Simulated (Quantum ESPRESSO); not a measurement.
# Bands by layer and vacuum level of bilayer GaS, part 2 of 7

How far below the vacuum do the levels of bilayer GaS lie, and where along the normal do they sit?

Quantum ESPRESSO 7.5; DFT, PBEsol, plane waves, ultrasoft GBRV pseudopotentials, scalar-relativistic (the session's first sound run).

So far: Set-up; Projected DOS and spectra.

**3. Relaxation**

System of this step: GaS. The cell holds 8 atoms: 4 S and 4 Ga. Its edges and angles: a = 3.585 Å, b = 3.585 Å, c = 27.400 Å, α = 90.0°, β = 90.0°, γ = 120.0°. It derives from GaS. How the cell was made: sheets cut from a layered crystal; 2 sheets. Regions: L1, 1 atom (1 S); L2, 1 atom (1 Ga); L3, 1 atom (1 Ga); rest, 5 atoms (3 S and 2 Ga). Vacuum lies along c.

Levels and vacuum steps follow bond lengths, so the atoms are relaxed first. A dispersion term is on, which sets the spacing of the sheets.

File relax.in:

```
&control
  calculation = 'relax'
  prefix = 'pes'
  outdir = './tmp'
  pseudo_dir = './pp'
  tprnfor = .true.
  nstep = 45
  forc_conv_thr = 0.00117
/
&system
  ibrav = 0
  nat = 8
  ntyp = 2
  ecutwfc = 40.0
  ecutrho = 200.0
  occupations = 'smearing'
  nbnd = 58
  smearing = 'fd'
  degauss = 0.00147
  vdw_corr = 'dft-d3'
  dftd3_version = 4
/
&electrons
  conv_thr = 4.8e-08
  mixing_beta = 0.3
  electron_maxstep = 120
  mixing_mode = 'local-TF'
/
&ions
/
ATOMIC_SPECIES
S 32.0600 s_pbesol_v1.4.uspp.F.UPF
Ga 69.7230 ga_pbesol_v1.4.uspp.F.UPF
CELL_PARAMETERS angstrom
 3.585000000 0.000000000 0.000000000
 -1.792500000 3.104701073 0.000000000
 0.000000000 0.000000000 27.400000000
ATOMIC_POSITIONS crystal
S 0.333333333 0.666666667 0.726277372
Ga 0.666666667 0.333333333 0.686678832
Ga 0.666666667 0.333333333 0.596167883
S 0.333333333 0.666666667 0.556569343
S 0.666666667 0.333333333 0.443430657
Ga 0.333333333 0.666666667 0.403832117
Ga 0.333333333 0.666666667 0.313321168
S 0.666666667 0.333333333 0.273722628
K_POINTS automatic
6 6 1 0 0 0
```

Run with:

```console
$ OMP_NUM_THREADS=1 mpirun -n 4 pw.x -nk 4 -in relax.in > relax.out
```

What it wrote:

```text
[banner, memory and clock lines left out]
Program PWSCF v.7.5 starts

          URL

     Message from routine setup:
     using ibrav=0 with symmetry is DISCOURAGED, use correct ibrav instead

     G-vector sticks info

     bravais-lattice index     =            0
     lattice parameter (alat)  =       6.7747  a.u.
     unit-cell volume          =    2058.0509 (a.u.)^3
     number of atoms/cell      =            8
     number of atomic types    =            2
     number of electrons       =       100.00
     number of Kohn-Sham states=           58
     kinetic-energy cutoff     =      40.0000  Ry
     charge density cutoff     =     200.0000  Ry
     scf convergence threshold =      4.8E-08
     mixing beta               =       0.3000
     number of iterations used =            8  local-TF  mixing
     energy convergence thresh.=      1.0E-04
     force convergence thresh. =      1.2E-03
     Exchange-correlation= SLA  PW   PSX  PSC
                           (   1   4  10   8   0   0   0)
     nstep                     =           45

     celldm(1)=   6.774668  celldm(2)=   0.000000  celldm(3)=   0.000000
     celldm(4)=   0.000000  celldm(5)=   0.000000  celldm(6)=   0.000000

     crystal axes: (cart. coord. in units of alat)
               a(1) = (   1.000000   0.000000   0.000000 )
               a(2) = (  -0.500000   0.866025   0.000000 )
               a(3) = (   0.000000   0.000000   7.642957 )

     reciprocal axes: (cart. coord. in units 2 pi/alat)
               b(1) = (  1.000000  0.577350 -0.000000 )
               b(2) = (  0.000000  1.154701  0.000000 )
               b(3) = (  0.000000 -0.000000  0.130839 )

     PseudoPot. # 1 for S  read from file:
     ./pp/s_pbesol_v1.4.uspp.F.UPF
     Pseudo is Ultrasoft + core correction, Zval =  6.0
     Generated by new atomic code, or converted to UPF format
     Using radial grid of  907 points,  6 beta functions with:
                l(1) =   0
                l(2) =   0
                l(3) =   1
                l(4) =   1
                l(5) =   2
                l(6) =   2
     Q(r) pseudized with  8 coefficients,  rinner =    1.300   1.300   1.300
                                                       1.300   1.300

     PseudoPot. # 2 for Ga read from file:
     ./pp/ga_pbesol_v1.4.uspp.F.UPF
     Pseudo is Ultrasoft + core correction, Zval = 19.0
     Generated by new atomic code, or converted to UPF format
     Using radial grid of  871 points,  6 beta functions with:
                l(1) =   0
                l(2) =   0
                l(3) =   1
                l(4) =   1
                l(5) =   2
                l(6) =   2
     Q(r) pseudized with  8 coefficients,  rinner =    1.250   1.250   1.250
                                                       1.250   1.250

     atomic species   valence    mass     pseudopotential
     S                 6.00    32.06000     S ( 1.00)
     Ga               19.00    69.72300     Ga( 1.00)

     12 Sym. Ops., with inversion, found

   Cartesian axes

     site n.     atom                  positions (alat units)
         1        S      tau(   1) = (  -0.0000000   0.5773503   5.5509066  )
         2        Ga     tau(   2) = (   0.5000000   0.2886751   5.2482566  )
         3        Ga     tau(   3) = (   0.5000000   0.2886751   4.5564854  )
         4        S      tau(   4) = (  -0.0000000   0.5773503   4.2538354  )
         5        S      tau(   5) = (   0.5000000   0.2886751   3.3891213  )
         6        Ga     tau(   6) = (  -0.0000000   0.5773503   3.0864714  )
         7        Ga     tau(   7) = (  -0.0000000   0.5773503   2.3947001  )
         8        S      tau(   8) = (   0.5000000   0.2886751   2.0920502  )

     DFT-D3 Dispersion Correction (3-body terms):
       Reference C6 values for interpolation:

         atom   Coordination number   C6
         S          0.000           268.01
         S          0.995           261.99
         S          1.990           251.62
         Ga         0.000           967.50
         Ga         0.960           843.30
         Ga         1.931           515.75
         Ga         2.923           344.63

       Values used:

         atom   Coordination number  R0_AB[au]  C6      C8
         S          3.086            3.128    251.62  12327.26
         Ga         4.354            3.740    344.63  38742.75
         Ga         4.365            3.740    344.63  38742.75
         S          3.138            3.128    251.62  12327.26
         S          3.138            3.128    251.62  12327.26
         Ga         4.365            3.740    344.63  38742.75
         Ga         4.354            3.740    344.63  38742.75
         S          3.086            3.128    251.62  12327.26

         Molecular C6 ( Ry / a.u.^6 ) =     18918.49

     number of k points=     7  Fermi-Dirac smearing, width (Ry)=  0.0015
                       cart. coord. in units 2pi/alat
        k(    1) = (   0.0000000   0.0000000   0.0000000), wk =   0.0555556
        k(    2) = (   0.0000000   0.1924501   0.0000000), wk =   0.3333333
        k(    3) = (   0.0000000   0.3849002   0.0000000), wk =   0.3333333
        k(    4) = (   0.0000000  -0.5773503   0.0000000), wk =   0.1666667
        k(    5) = (   0.1666667   0.2886751   0.0000000), wk =   0.3333333
        k(    6) = (   0.1666667   0.4811252   0.0000000), wk =   0.6666667
        k(    7) = (   0.3333333   0.5773503   0.0000000), wk =   0.1111111

     Dense  grid:    98321 G-vectors     FFT dimensions: (  32,  32, 240)

     Smooth grid:    70463 G-vectors     FFT dimensions: (  27,  27, 216)

     Check: negative core charge=   -0.000001

     Initial potential from superposition of free atoms

     starting charge      95.9999, renormalised to     100.0000

     negative rho (up, down):  2.433E-03 0.000E+00
     Starting wfcs are   64 randomized atomic wfcs

     per-process dynamical memory:    95.9 Mb

     Self-consistent Calculation

     iteration #  1     ecut=    40.00 Ry     beta= 0.30
     Davidson diagonalization with overlap
     ethr =  1.00E-02,  avg # of iterations =  3.7

     negative rho (up, down):  3.964E-03 0.000E+00

     total energy              =   -1757.45653929 Ry
     estimated scf accuracy    <      17.64478613 Ry

     iteration #  2     ecut=    40.00 Ry     beta= 0.30
     Davidson diagonalization with overlap
     ethr =  1.00E-02,  avg # of iterations =  1.3

     negative rho (up, down):  8.720E-03 0.000E+00

     total energy              =   -1755.72864969 Ry
     estimated scf accuracy    <       5.84716196 Ry

[...]
number of scf cycles    =   8
     number of bfgs steps    =   7

     energy             old  =   -1756.5061865372 Ry
     energy             new  =   -1756.5062000415 Ry

     CASE: energy            _new < energy            _old

     new trust radius        =       0.0026157747 bohr
     new conv_thr            =       0.0000000005 Ry

ATOMIC_POSITIONS (crystal)
[...]
XML data file
     NEW-OLD atomic charge density approx. for the potential

     Check: negative core charge=   -0.000001

[...]
per-process dynamical memory:   130.4 Mb

     Self-consistent Calculation

[...]
Threshold (ethr) on eigenvalues was too large:
     Diagonalizing with lowered threshold

[...]
negative rho (up, down):
[... cut ...]
[...]
XML data file
     NEW-OLD atomic charge density approx. for the potential

     Check: negative core charge=   -0.000001

[...]
per-process dynamical memory:   130.4 Mb

     Self-consistent Calculation

[...]
End of self-consistent calculation

[...]
k = 0.0000 0.1925 0.0000 (  8758 PWs)   bands (ev):

[...]
k = 0.0000 0.3849 0.0000 (  8790 PWs)   bands (ev):

[...]
6.0456   6.1118

          k = 0.0000-0.5774 0.0000 (  8818 PWs)   bands (ev):

[...]
5.6000   5.6603

          k = 0.1667 0.2887 0.0000 (  8793 PWs)   bands (ev):

[...]
6.7177   6.7526

          k = 0.1667 0.4811 0.0000 (  8785 PWs)   bands (ev):

[...]
6.3231   6.3425

          k = 0.3333 0.5774 0.0000 (  8817 PWs)   bands (ev):

[...]
6.2132   6.8713

     the Fermi energy is     2.3888 ev

!    total energy              =   -1756.50637005 Ry
[...]
smearing contrib. (-TS)   =      -0.00000000 Ry
     internal energy E=F+TS    =   -1756.50637005 Ry

     The total energy is F=E-TS. E is the sum of the following terms:
     one-electron contribution =   -7846.93993200 Ry
     hartree contribution      =    3935.60872420 Ry
     xc contribution           =    -225.47148378 Ry
     ewald contribution        =    2380.41243077 Ry
     DFT-D3 Dispersion         =      -0.11610924 Ry

     convergence has been achieved in  14 iterations

[...]
Forces acting on atoms (cartesian axes, Ry/au):

     atom    1 type  1   force =    -0.00000000    0.00000000    0.00113560
     atom    2 type  2   force =     0.00000000    0.00000000   -0.00430115
     atom    3 type  2   force =    -0.00000000   -0.00000000    0.00132637
     atom    4 type  1   force =     0.00000000    0.00000000   -0.00089003
     atom    5 type  1   force =    -0.00000000   -0.00000000    0.00089003
     atom    6 type  2   force =     0.00000000    0.00000000   -0.00132637
     atom    7 type  2   force =    -0.00000000   -0.00000000    0.00430115
     atom    8 type  1   force =     0.00000000   -0.00000000   -0.00113560

     Total force =     0.006684     Total SCF correction =     0.000100
     Energy error            =      6.2E-05 Ry
     Gradient error          =      4.3E-03 Ry/Bohr

     number of scf cycles    =  14
     number of bfgs steps    =  13

     energy             old  =   -1756.5063081351 Ry
     energy             new  =   -1756.5063700482 Ry

     CASE: energy            _new < energy            _old

     new trust radius        =       0.0218498933 bohr
     new conv_thr            =       0.0000000005 Ry

ATOMIC_POSITIONS (crystal)
S                0.3333333330        0.6666666670        0.7236387698
Ga               0.6666666670        0.3333333330        0.6846315038
Ga               0.6666666670        0.3333333330        0.5956554212
S                0.3333333330        0.6666666670        0.5564831954
S                0.6666666670        0.3333333330        0.4435168046
Ga               0.3333333330        0.6666666670        0.4043445788
Ga               0.3333333330        0.6666666670        0.3153684962
S                0.6666666670        0.3333333330        0.2763612302

     XML data file
     NEW-OLD atomic charge density approx. for the potential

     Check: negative core charge=   -0.000001

[...]
per-process dynamical memory:   130.4 Mb

     Self-consistent Calculation

[...]
total energy              =   -1756.50645526 Ry
     estimated scf accuracy    <       0.00000558 Ry

     iteration #  8     ecut=    40.00 Ry     beta= 0.30
     Davidson diagonalization with overlap
     ethr =  5.58E-09,  avg # of iterations =  2.1

     negative rho (up, down):  3.234E-04 0.000E+00

     total energy              =   -1756.50645669 Ry
     estimated scf accuracy    <       0.00000543 Ry

     iteration #  9     ecut=    40.00 Ry     beta= 0.30
     Davidson diagonalization with overlap
     ethr =  5.43E-09,  avg # of iterations =  2.0

     negative rho (up, down):  3.632E-04 0.000E+00

     total energy              =   -1756.50645780 Ry
     estimated scf accuracy    <       0.00000060 Ry

     iteration # 10     ecut=    40.00 Ry     beta= 0.30
     Davidson diagonalization with overlap
     ethr =  6.03E-10,  avg # of iterations =  4.7

     negative rho (up, down):  3.889E-04 0.000E+00

     total energy              =   -1756.50645788 Ry
     estimated scf accuracy    <       0.00000015 Ry

     iteration # 11     ecut=    40.00 Ry     beta= 0.30
     Davidson diagonalization with overlap
     ethr =  1.46E-10,  avg # of iterations =  2.6

     negative rho (up, down):  3.835E-04 0.000E+00

     total energy              =   -1756.50645788 Ry
     estimated scf accuracy    <       0.00000003 Ry

     iteration # 12     ecut=    40.00 Ry     beta= 0.30
     Davidson diagonalization with overlap
     ethr =  3.26E-11,  avg # of iterations =  3.4

     negative rho (up, down):  3.832E-04 0.000E+00

     total energy              =   -1756.50645788 Ry
     estimated scf accuracy    <       0.00000001 Ry

     iteration # 13     ecut=    40.00 Ry     beta= 0.30
     Davidson diagonalization with overlap
     ethr =  1.27E-11,  avg # of iterations =  2.0

     negative rho (up, down):  3.807E-04 0.000E+00

     total energy              =   -1756.50645788 Ry
     estimated scf accuracy    <          1.9E-09 Ry

     iteration # 14     ecut=    40.00 Ry     beta= 0.30
     Davidson diagonalization with overlap
     ethr =  1.95E-12,  avg # of iterations =  5.0

     negative rho (up, down):  3.786E-04 0.000E+00

     total energy              =   -1756.50645787 Ry
     estimated scf accuracy    <          5.7E-10 Ry

     iteration # 15     ecut=    40.00 Ry     beta= 0.30
     Davidson diagonalization with overlap
     ethr =  5.74E-13,  avg # of iterations =  2.9

     negative rho (up, down):  3.771E-04 0.000E+00

     End of self-consistent calculation

          k = 0.0000 0.0000 0.0000 (  8769 PWs)   bands (ev):

[...]
6.0996   6.0996

          k = 0.0000 0.1925 0.0000 (  8758 PWs)   bands (ev):

[...]
0.6361   1.0895   4.2684   4.3855   4.5166   4.6742   5.9511   6.0568
     6.4851   6.5299

          k = 0.0000 0.3849 0.0000 (  8790 PWs)   bands (ev):

   -92.6208 -92.6207 -92.6206 -92.6206 -92.6137 -92.6136 -92.6135 -92.6135
   -92.5830 -92.5829 -92.5658 -92.5658 -13.5701 -13.5655 -13.4929 -13.4861
   -13.3696 -13.3687 -13.2883 -13.2882 -13.2372 -13.2371 -13.1880 -13.1879
   -13.1748 -13.1748 -13.1166 -13.1160 -13.0636 -13.0635 -12.9620 -12.9619
   -11.5079 -11.4305 -11.2911 -11.2077  -5.4147  -5.3624  -4.3605  -4.2535
    -2.9837  -2.6414  -1.6399  -1.2179  -1.1404  -1.0927  -1.0009  -0.9105
     0.3208   0.3802   3.3119   3.5874   3.8517   4.0522   5.7533   5.9529
     6.0507   6.1164

          k = 0.0000-0.5774 0.0000 (  8818 PWs)   bands (ev):

   -92.6210 -92.6209 -92.6207 -92.620
```

Wall time 16 min (4 MPI ranks of Arm Neoverse V1, shared host).

The steps of the relaxation:

```
step  energy less that of the first step (eV)  largest force (eV/Å)
   1                                   0.0000                0.2526
   2                                  -0.0045                0.1816
   3                                  -0.0087                0.1463
   4                                  -0.0137                0.1465
   5                                  -0.0173                0.1178
   6                                  -0.0187                0.0941
   7                                  -0.0195                0.0462
   8                                  -0.0197                0.0332
   9                                  -0.0198                0.0371
  10                                  -0.0200                0.0483
  11                                  -0.0202                0.0599
  12                                  -0.0206                0.0744
  13                                  -0.0212                0.0918
  14                                  -0.0220                0.1106
  15                                  -0.0232                0.1330
  16                                  -0.0248                0.1584
  17                                  -0.0264                0.1734
  18                                  -0.0277                0.1572
  19                                  -0.0289                0.1136
  20                                  -0.0296                0.0568
  21                                  -0.0298                0.0055
```

The atoms that moved most (Å):

```
atom     dx     dy      dz  length
  S8  0.000  0.000   0.174   0.174
  S1  0.000  0.000  -0.174   0.174
 Ga2  0.000  0.000  -0.163   0.163
 Ga7  0.000  0.000   0.163   0.163
 Ga6  0.000  0.000   0.107   0.107
 Ga3  0.000  0.000  -0.107   0.107
  S4  0.000  0.000  -0.091   0.091
  S5  0.000  0.000   0.091   0.091
```

A gap read on the k-mesh alone can miss the band edges.

This step gave:

* free energy: -23898.4944 eV
* Fermi energy: 2.460 eV
* gap on the k-mesh: 1.868 eV

The relaxation ends 3.7 meV an atom lower, with a largest force of 0.0055 eV/Å.

(Continued in part 3 of 7.)

[Logs are printed without paths, hosts, clocks, repeated set-up lines and the standing remarks that a program may print on its own settings, such as how far it seeks lower states.]

[Hosts, paths, dates, database ids (printed as entryN), source tags and the programs' standing remarks are cut or masked in the printed files.]

[Maps of the electrostatic potential energy from the unnamed code leave out the sawtooth potential of an applied field or a dipole correction, so their vacuum need not be flat; work functions include it.]
